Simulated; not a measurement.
# Cost against accuracy in the optics of BaTiO3

Settings are changed, step by step, from a base run on BaTiO3.

Calculated with an electronic-structure code; DFT, PBE, plane-wave PAW, default files, scalar-relativistic, independent-particle optical response without local fields.

This is a report of a sequence of runs, with most program output left out.

**1. Set-up**

Symmetry: P4/mmm, No. 123, tetragonal system. The conventional cell has a = 4.000 Å, b = 4.000 Å, c = 4.018 Å, α = 90.00°, β = 90.00°, γ = 90.00°. Nearest to Ba lie 12 O at 2.83 Å. Nearest to Ti lie 6 O at 2.00 to 2.01 Å. Nearest to O lie 2 Ti at 2.00 Å and 4 Ba at 2.83 Å. Nearest to O lie 2 Ti at 2.01 Å and 4 Ba at 2.83 Å. Farther neighbours and most contacts between anions are not listed.

**2. Spectrum**

The spectrum is a sum over vertical transitions between filled and empty bands at the fixed density, so many empty bands are needed.

File input.yaml:

```yaml
crystal:
  lattice:
    - [3.9998, 0.0, 0.0]
    - [0.0, 3.9998, 0.0]
    - [0.0, 0.0, 4.018]
  atoms:
    - { symbol: Ba, position: [0.0, 0.0, 0.0] }
    - { symbol: Ti, position: [0.5, 0.5, 0.5] }
    - { symbol: O, position: [0.0, 0.5, 0.5] }
    - { symbol: O, position: [0.5, 0.0, 0.5] }
    - { symbol: O, position: [0.5, 0.5, 0.0] }
kpoints:
  mp_grid: { grid: [6, 6, 6] }
scf:
  occupations: { method: fixed }
hamiltonian:
  xc: pbe
  pseudopotentials: { kind: paw }
output:
  optics:
    e_range: [0, 14]
    de: 0.05
    sigma: 0.1
    nscf_kmesh: { grid: [6, 6, 6] }
    bands: { spectra_wanted_up_to: 14 }
```

Launch:

```sh
dft run input.yaml --threads 4 --pin off --max-ram 8192MiB --backend cpu --events-out ev --progress --plain --runs-dir out
```

It took 57 s on 4 threads of Intel Xeon at 2.50GHz (Skylake/Cascade Lake), shared host; peak memory 1.1 GiB; 3.4 min of CPU time.

Read-outs, printed or worked out from the files:

```
electronic dielectric constant ε∞, mean over x, y and z (by symmetry where fewer were run)                                                          : 6.835
absorption onset, first axis (α over 10⁴ cm⁻¹, or the direct gap if that lies higher)                                                               : 1.935 eV
main peak of Im epsilon, first axis                                                                                                                 : 4.060 eV
photocurrent from vertical transitions in a film 500 nm thick on a perfect mirror (two passes), AM1.5G, no front reflection, all carriers collected : 15.87 mA/cm²
least direct gap on the mesh                                                                                                                        : 1.908 eV
bands summed                                                                                                                                        : 44
spectra valid up to                                                                                                                                 : 17.12 eV
program's estimate of the k-sum error in Im epsilon                                                                                                 : 0.22 %
electrons in the f-sum                                                                                                                              : 22.10
```

The Im ε by photon energy; read off at these points:

| photon energy (eV) | E ∥ x or y | E ∥ z |
| --- | --- | --- |
| 1.500 | 0 | 0 |
| 1.750 | 0.00272 | 0.00356 |
| 2.000 | 0.570 | 0.599 |
| 2.250 | 1.43 | 1.45 |
| 2.500 | 2.54 | 2.52 |
| 2.750 | 3.43 | 3.45 |
| 3.000 | 4.10 | 4.16 |
| 3.250 | 5.36 | 5.32 |
| 3.500 | 6.44 | 6.40 |
| 3.750 | 7.38 | 7.30 |
| 4.000 | 9.69 | 9.38 |
| 4.050 | 9.87 | 9.58 |
| 4.250 | 9.85 | 9.81 |
| 4.500 | 5.59 | 5.51 |
| 4.750 | 4.69 | 4.73 |
| 5.000 | 3.55 | 3.59 |
| 5.250 | 2.89 | 2.94 |
| 5.500 | 2.76 | 2.80 |
| 5.750 | 2.65 | 2.70 |
| 6.000 | 2.54 | 2.50 |
| 6.250 | 2.98 | 3.14 |
| 6.500 | 4.11 | 3.98 |
| 6.750 | 4.29 | 4.23 |
| 7.000 | 4.65 | 4.64 |
| 7.250 | 4.20 | 4.20 |
| 7.500 | 3.64 | 3.54 |
| 7.750 | 3.53 | 3.47 |
| 8.000 | 3.85 | 3.79 |
| 8.250 | 4.53 | 4.43 |
| 8.500 | 5.12 | 4.96 |
| 8.750 | 5.39 | 5.24 |
| 8.800 | 5.46 | 5.34 |
| 9.000 | 4.80 | 4.81 |
| 9.250 | 4.44 | 4.47 |
| 9.500 | 4.09 | 4.13 |
| 9.750 | 4.45 | 4.52 |
| 10.000 | 4.72 | 4.68 |
| 10.250 | 4.38 | 4.33 |
| 10.500 | 4.46 | 4.44 |
| 10.750 | 3.12 | 3.13 |
| 11.000 | 3.58 | 3.58 |
| 11.250 | 3.01 | 3.06 |
| 11.500 | 2.74 | 2.77 |
| 11.750 | 3.16 | 3.16 |
| 12.000 | 2.68 | 2.66 |
| 12.250 | 1.83 | 1.86 |
| 12.500 | 1.34 | 1.36 |
| 12.750 | 1.21 | 1.20 |
| 13.000 | 1.16 | 1.18 |

The most distinct maxima of the Im ε (E ∥ x or y) lie at 4.05 and 8.80 eV, the highest at 4.05 eV. 

**3. Scissors of 0.4 eV**

The gap is opened by hand; the transitions move up and the static response falls.

Changes to input.yaml since step 2:

```diff
@@ -23,2 +23,3 @@
     sigma: 0.1
+    scissors: 0.4
     nscf_kmesh: { grid: [6, 6, 6] }
```

The job ended after 52 s (4 threads; peak memory 1 GiB).

Numbers from this step:

| Property | Result |
| --- | --- |
| electronic dielectric constant ε∞, mean over x, y and z (by symmetry where fewer were run) | 6.429 |
| absorption onset, first axis (α over 10⁴ cm⁻¹, or the direct gap if that lies higher) | 2.320 eV |
| main peak of Im epsilon, first axis | 4.460 eV |
| photocurrent from vertical transitions in a film 500 nm thick on a perfect mirror (two passes), AM1.5G, no front reflection, all carriers collected | 8.432 mA/cm² |
| least direct gap on the mesh | 2.308 eV |
| bands summed | 43 |
| spectra valid up to | 17.03 eV |
| program's estimate of the k-sum error in Im epsilon | 0.25 % |
| electrons in the f-sum | 21.43 |

The runs together, line E ∥ x or y. Table of Im ε, E ∥ x or y by photon energy; read off at these points:

| photon energy (eV) | base run | scissors of 0.4 eV |
| --- | --- | --- |
| 1.50 | 0 | 0 |
| 2.00 | 0.570 | 0 |
| 2.50 | 2.54 | 0.946 |
| 3.00 | 4.10 | 3.23 |
| 3.50 | 6.44 | 4.63 |
| 4.00 | 9.69 | 6.73 |
| 4.50 | 5.59 | 9.79 |
| 5.00 | 3.55 | 5.05 |
| 5.50 | 2.76 | 3.21 |
| 6.00 | 2.54 | 2.71 |
| 6.50 | 4.11 | 2.44 |
| 7.00 | 4.65 | 4.16 |
| 7.50 | 3.64 | 4.48 |
| 8.00 | 3.85 | 3.48 |
| 8.50 | 5.12 | 4.13 |
| 8.80 | 5.46 | 4.98 |
| 9.00 | 4.80 | 5.07 |
| 9.20 | 4.61 | 5.46 |
| 9.50 | 4.09 | 4.66 |
| 10.00 | 4.72 | 4.12 |
| 10.50 | 4.46 | 4.53 |
| 11.00 | 3.58 | 3.85 |
| 11.50 | 2.74 | 3.41 |
| 12.00 | 2.68 | 2.90 |
| 12.50 | 1.34 | 2.21 |
| 13.00 | 1.16 | 1.24 |

ε∞ goes from 6.83 to 6.43, the least direct gap goes from 1.91 to 2.31 eV, the onset goes from 1.93 to 2.32 eV and the main peak goes from 4.06 to 4.46 eV, at about the same cost.

**4. Scissors of 0.8 eV**

Changes to input.yaml since step 3:

```diff
@@ -23,3 +23,3 @@
     sigma: 0.1
-    scissors: 0.4
+    scissors: 0.8
     nscf_kmesh: { grid: [6, 6, 6] }
```

Elapsed: 52 s, on 4 threads; peak memory 1 GiB; 3.2 min of CPU time.

Read-outs, printed or worked out from the files:

```
electronic dielectric constant ε∞, mean over x, y and z (by symmetry where fewer were run)                                                          : 6.089
absorption onset, first axis (α over 10⁴ cm⁻¹, or the direct gap if that lies higher)                                                               : 2.710 eV
main peak of Im epsilon, first axis                                                                                                                 : 4.860 eV
photocurrent from vertical transitions in a film 500 nm thick on a perfect mirror (two passes), AM1.5G, no front reflection, all carriers collected : 3.736 mA/cm²
least direct gap on the mesh                                                                                                                        : 2.708 eV
bands summed                                                                                                                                        : 42
spectra valid up to                                                                                                                                 : 17.28 eV
program's estimate of the k-sum error in Im epsilon                                                                                                 : 0.27 %
electrons in the f-sum                                                                                                                              : 20.80
```

The runs together, line E ∥ x or y. Table of Im ε, E ∥ x or y by photon energy; read off at these points:

| photon energy (eV) | base run | scissors of 0.8 eV |
| --- | --- | --- |
| 1.50 | 0 | 0 |
| 2.00 | 0.570 | 0 |
| 2.50 | 2.54 | 2.9e-4 |
| 3.00 | 4.10 | 1.27 |
| 3.50 | 6.44 | 3.48 |
| 4.00 | 9.69 | 5.07 |
| 4.50 | 5.59 | 7.13 |
| 4.85 | 4.21 | 9.87 |
| 5.00 | 3.55 | 9.69 |
| 5.50 | 2.76 | 4.90 |
| 6.00 | 2.54 | 2.98 |
| 6.50 | 4.11 | 2.67 |
| 7.00 | 4.65 | 2.70 |
| 7.50 | 3.64 | 4.27 |
| 8.00 | 3.85 | 4.27 |
| 8.50 | 5.12 | 3.50 |
| 8.80 | 5.46 | 3.85 |
| 9.00 | 4.80 | 4.41 |
| 9.50 | 4.09 | 5.26 |
| 9.60 | 4.13 | 5.46 |
| 10.00 | 4.72 | 4.62 |
| 10.50 | 4.46 | 4.23 |
| 11.00 | 3.58 | 4.42 |
| 11.50 | 2.74 | 3.26 |
| 12.00 | 2.68 | 3.13 |
| 12.50 | 1.34 | 3.10 |
| 13.00 | 1.16 | 1.92 |

ε∞ goes from 6.83 to 6.09, the least direct gap goes from 1.91 to 2.71 eV, the onset goes from 1.93 to 2.71 eV and the main peak goes from 4.06 to 4.86 eV, at about the same cost.

**5. Scissors of 1.2 eV**

Changes to input.yaml since step 4:

```diff
@@ -23,3 +23,3 @@
     sigma: 0.1
-    scissors: 0.8
+    scissors: 1.2
     nscf_kmesh: { grid: [6, 6, 6] }
```

Elapsed: 51 s, on 4 threads; peak memory 1 GiB; 3.1 min of CPU time.

This step gave:

```
electronic dielectric constant ε∞, mean over x, y and z (by symmetry where fewer were run)                                                          : 5.797
absorption onset, first axis (α over 10⁴ cm⁻¹, or the direct gap if that lies higher)                                                               : 3.108 eV
main peak of Im epsilon, first axis                                                                                                                 : 5.260 eV
photocurrent from vertical transitions in a film 500 nm thick on a perfect mirror (two passes), AM1.5G, no front reflection, all carriers collected : 1.287 mA/cm²
least direct gap on the mesh                                                                                                                        : 3.108 eV
spectra valid up to                                                                                                                                 : 17.68 eV
```

The runs together, line E ∥ x or y. Im ε, E ∥ x or y against photon energy; read off at these points:

| photon energy (eV) | base run | scissors of 1.2 eV |
| --- | --- | --- |
| 1.50 | 0 | 0 |
| 2.00 | 0.570 | 0 |
| 2.50 | 2.54 | 0 |
| 3.00 | 4.10 | 0.0162 |
| 3.50 | 6.44 | 1.60 |
| 4.00 | 9.69 | 3.37 |
| 4.50 | 5.59 | 5.68 |
| 5.00 | 3.55 | 7.70 |
| 5.25 | 2.89 | 9.87 |
| 5.50 | 2.76 | 9.70 |
| 6.00 | 2.54 | 4.44 |
| 6.50 | 4.11 | 2.85 |
| 7.00 | 4.65 | 2.64 |
| 7.50 | 3.64 | 3.30 |
| 8.00 | 3.85 | 4.32 |
| 8.50 | 5.12 | 4.14 |
| 8.80 | 5.46 | 3.49 |
| 9.00 | 4.80 | 3.57 |
| 9.50 | 4.09 | 4.65 |
| 10.00 | 4.72 | 5.46 |
| 10.50 | 4.46 | 4.26 |
| 11.00 | 3.58 | 4.69 |
| 11.50 | 2.74 | 4.35 |
| 12.00 | 2.68 | 3.09 |
| 12.50 | 1.34 | 2.93 |
| 13.00 | 1.16 | 3.15 |

ε∞ goes from 6.83 to 5.80, the least direct gap goes from 1.91 to 3.11 eV, the onset goes from 1.93 to 3.11 eV and the main peak goes from 4.06 to 5.26 eV, at about the same cost.

**6. Scissors of 1.6 eV**

Changes to input.yaml since step 5:

```diff
@@ -23,3 +23,3 @@
     sigma: 0.1
-    scissors: 1.2
+    scissors: 1.6
     nscf_kmesh: { grid: [6, 6, 6] }
```

Run time: 48 s. Hardware: 4 threads; peak memory 1 GiB; 2.8 min of CPU time.

Read-outs, printed or worked out from the files:

```
electronic dielectric constant ε∞, mean over x, y and z (by symmetry where fewer were run)                                                          : 5.542
absorption onset, first axis (α over 10⁴ cm⁻¹, or the direct gap if that lies higher)                                                               : 3.508 eV
main peak of Im epsilon, first axis                                                                                                                 : 5.660 eV
photocurrent from vertical transitions in a film 500 nm thick on a perfect mirror (two passes), AM1.5G, no front reflection, all carriers collected : 0.4090 mA/cm²
least direct gap on the mesh                                                                                                                        : 3.508 eV
bands summed                                                                                                                                        : 41
spectra valid up to                                                                                                                                 : 17.44 eV
program's estimate of the k-sum error in Im epsilon                                                                                                 : 0.28 %
electrons in the f-sum                                                                                                                              : 20.23
```

The runs together, line E ∥ x or y. Table of Im ε, E ∥ x or y by photon energy; read off at these points:

| photon energy (eV) | base run | scissors of 1.6 eV |
| --- | --- | --- |
| 1.500 | 0 | 0 |
| 1.750 | 0.00272 | 0 |
| 2.000 | 0.570 | 0 |
| 2.250 | 1.43 | 0 |
| 2.500 | 2.54 | 0 |
| 2.750 | 3.43 | 0 |
| 3.000 | 4.10 | 0 |
| 3.250 | 5.36 | 2.0e-5 |
| 3.500 | 6.44 | 0.178 |
| 3.750 | 7.38 | 1.11 |
| 4.000 | 9.69 | 1.99 |
| 4.050 | 9.87 | 2.24 |
| 4.250 | 9.85 | 3.44 |
| 4.500 | 5.59 | 3.52 |
| 4.750 | 4.69 | 4.84 |
| 5.000 | 3.55 | 6.17 |
| 5.250 | 2.89 | 6.92 |
| 5.500 | 2.76 | 8.65 |
| 5.650 | 2.69 | 9.87 |
| 5.750 | 2.65 | 9.65 |
| 6.000 | 2.54 | 7.70 |
| 6.250 | 2.98 | 5.01 |
| 6.500 | 4.11 | 3.98 |
| 6.750 | 4.29 | 3.08 |
| 7.000 | 4.65 | 2.82 |
| 7.250 | 4.20 | 2.69 |
| 7.500 | 3.64 | 2.64 |
| 7.750 | 3.53 | 2.52 |
| 8.000 | 3.85 | 3.86 |
| 8.250 | 4.53 | 4.22 |
| 8.500 | 5.12 | 4.50 |
| 8.750 | 5.39 | 4.36 |
| 8.800 | 5.46 | 4.27 |
| 9.000 | 4.80 | 3.94 |
| 9.250 | 4.44 | 3.48 |
| 9.500 | 4.09 | 3.67 |
| 9.750 | 4.45 | 4.28 |
| 10.000 | 4.72 | 4.99 |
| 10.250 | 4.38 | 5.14 |
| 10.400 | 4.44 | 5.45 |
| 10.500 | 4.46 | 5.26 |
| 10.750 | 3.12 | 4.68 |
| 11.000 | 3.58 | 4.07 |
| 11.250 | 3.01 | 4.14 |
| 11.500 | 2.74 | 4.85 |
| 11.750 | 3.16 | 4.46 |
| 12.000 | 2.68 | 4.45 |
| 12.250 | 1.83 | 3.50 |
| 12.500 | 1.34 | 3.33 |
| 12.750 | 1.21 | 3.27 |
| 13.000 | 1.16 | 2.79 |

ε∞ goes from 6.83 to 5.54, the least direct gap goes from 1.91 to 3.51 eV, the onset goes from 1.93 to 3.51 eV and the main peak goes from 4.06 to 5.66 eV, at about the same cost.

**7. Scissors of 2 eV**

Changes to input.yaml since step 6:

```diff
@@ -23,3 +23,3 @@
     sigma: 0.1
-    scissors: 1.6
+    scissors: 2.0
     nscf_kmesh: { grid: [6, 6, 6] }
```

Wall time 48 s (4 threads); peak memory 0.99 GiB; 2.8 min of CPU time.

Numbers from this step:

| Property | Result |
| --- | --- |
| electronic dielectric constant ε∞, mean over x, y and z (by symmetry where fewer were run) | 5.319 |
| absorption onset, first axis (α over 10⁴ cm⁻¹, or the direct gap if that lies higher) | 3.908 eV |
| main peak of Im epsilon, first axis | 6.060 eV |
| least direct gap on the mesh | 3.908 eV |
| bands summed | 40 |
| spectra valid up to | 15.79 eV |
| program's estimate of the k-sum error in Im epsilon | 0.3 % |
| electrons in the f-sum | 19.81 |

The runs together, line E ∥ x or y. The Im ε, E ∥ x or y by photon energy; read off at these points:

| photon energy (eV) | base run | scissors of 2 eV |
| --- | --- | --- |
| 1.500 | 0 | 0 |
| 1.750 | 0.00272 | 0 |
| 2.000 | 0.570 | 0 |
| 2.250 | 1.43 | 0 |
| 2.500 | 2.54 | 0 |
| 2.750 | 3.43 | 0 |
| 3.000 | 4.10 | 0 |
| 3.250 | 5.36 | 0 |
| 3.500 | 6.44 | 0 |
| 3.750 | 7.38 | 0.00269 |
| 4.000 | 9.69 | 0.569 |
| 4.050 | 9.87 | 0.768 |
| 4.250 | 9.85 | 1.43 |
| 4.500 | 5.59 | 2.54 |
| 4.750 | 4.69 | 3.43 |
| 5.000 | 3.55 | 4.11 |
| 5.250 | 2.89 | 5.36 |
| 5.500 | 2.76 | 6.44 |
| 5.750 | 2.65 | 7.38 |
| 6.000 | 2.54 | 9.69 |
| 6.050 | 2.45 | 9.88 |
| 6.250 | 2.98 | 9.85 |
| 6.500 | 4.11 | 5.59 |
| 6.750 | 4.29 | 4.69 |
| 7.000 | 4.65 | 3.55 |
| 7.250 | 4.20 | 2.89 |
| 7.500 | 3.64 | 2.76 |
| 7.750 | 3.53 | 2.65 |
| 8.000 | 3.85 | 2.54 |
| 8.250 | 4.53 | 2.98 |
| 8.500 | 5.12 | 4.11 |
| 8.750 | 5.39 | 4.29 |
| 8.800 | 5.46 | 4.32 |
| 9.000 | 4.80 | 4.65 |
| 9.250 | 4.44 | 4.20 |
| 9.500 | 4.09 | 3.64 |
| 9.750 | 4.45 | 3.54 |
| 10.000 | 4.72 | 3.85 |
| 10.250 | 4.38 | 4.53 |
| 10.500 | 4.46 | 5.12 |
| 10.750 | 3.12 | 5.39 |
| 10.800 | 3.09 | 5.45 |
| 11.000 | 3.58 | 4.80 |
| 11.250 | 3.01 | 4.44 |
| 11.500 | 2.74 | 4.09 |
| 11.750 | 3.16 | 4.45 |
| 12.000 | 2.68 | 4.72 |
| 12.250 | 1.83 | 4.38 |
| 12.500 | 1.34 | 4.46 |
| 12.750 | 1.21 | 3.13 |
| 13.000 | 1.16 | 3.59 |

ε∞ goes from 6.83 to 5.32, the least direct gap goes from 1.91 to 3.91 eV, the onset goes from 1.93 to 3.91 eV and the main peak goes from 4.06 to 6.06 eV, at about the same cost.

**8. The ladder**

Times are for 4 threads of Intel Xeon at 2.50GHz (Skylake/Cascade Lake), shared host. The series side by side:

| no. | run | least direct gap on the mesh (eV) | absorption onset, first axis (α over 10⁴ cm⁻¹, or the direct gap if that lies higher) (eV) | electronic dielectric constant ε∞, mean over x, y and z (by symmetry where fewer were run) | main peak of Im epsilon, first axis (eV) | time | memory (GiB) |
| --- | --- | --- | --- | --- | --- | --- | --- |
| 1 | spectrum | 1.908 | 1.935 | 6.835 | 4.060 | 57 s | 1.1 |
| 2 | scissors of 0.4 eV | 2.308 | 2.320 | 6.429 | 4.460 | 52 s | 1.0 |
| 3 | scissors of 0.8 eV | 2.708 | 2.710 | 6.089 | 4.860 | 52 s | 1.0 |
| 4 | scissors of 1.2 eV | 3.108 | 3.108 | 5.797 | 5.260 | 51 s | 1.0 |
| 5 | scissors of 1.6 eV | 3.508 | 3.508 | 5.542 | 5.660 | 48 s | 1.0 |
| 6 | scissors of 2 eV | 3.908 | 3.908 | 5.319 | 6.060 | 48 s | 0.99 |

**9. What came out**

| Property | Result |
| --- | --- |
| electronic dielectric constant ε∞, mean over x, y and z (by symmetry where fewer were run) (independent particles) | 6.83 |
| absorption onset, first axis (α over 10⁴ cm⁻¹, or the direct gap if that lies higher) | 1.93 eV |
| main peak of Im epsilon, first axis | 4.06 eV |
| photocurrent from vertical transitions in a film 500 nm thick on a perfect mirror (two passes), AM1.5G, no front reflection, all carriers collected | 15.9 mA/cm² |

**Reading.** ε∞ moves most in “scissors of 2 eV” (-22 %), “scissors of 1.6 eV” (-19 %) and “scissors of 1.2 eV” (-15 %). The absorption coefficient passes 10⁴ cm⁻¹ at 1.93 eV, inside the visible range. Across the runs of step 8 the least direct gap on the mesh runs from 1.91 eV (spectrum) to 3.91 eV (scissors of 2 eV). Excitons and phonon-assisted transitions are missing, and so are local fields; PBE gaps are as a rule too small, which pulls the onset down and ε∞ up. In the base run ε includes the program's bounded estimate of what the bands above those summed add. Spin-orbit coupling is left out although heavy atoms are present.

[Logs are printed without paths, hosts, clocks, repeated set-up lines and the standing remarks that a program may print on its own settings, such as how far it seeks lower states.]

[Hosts, paths, dates, database ids (printed as entryN), source tags and the programs' standing remarks are cut or masked in the printed files.]
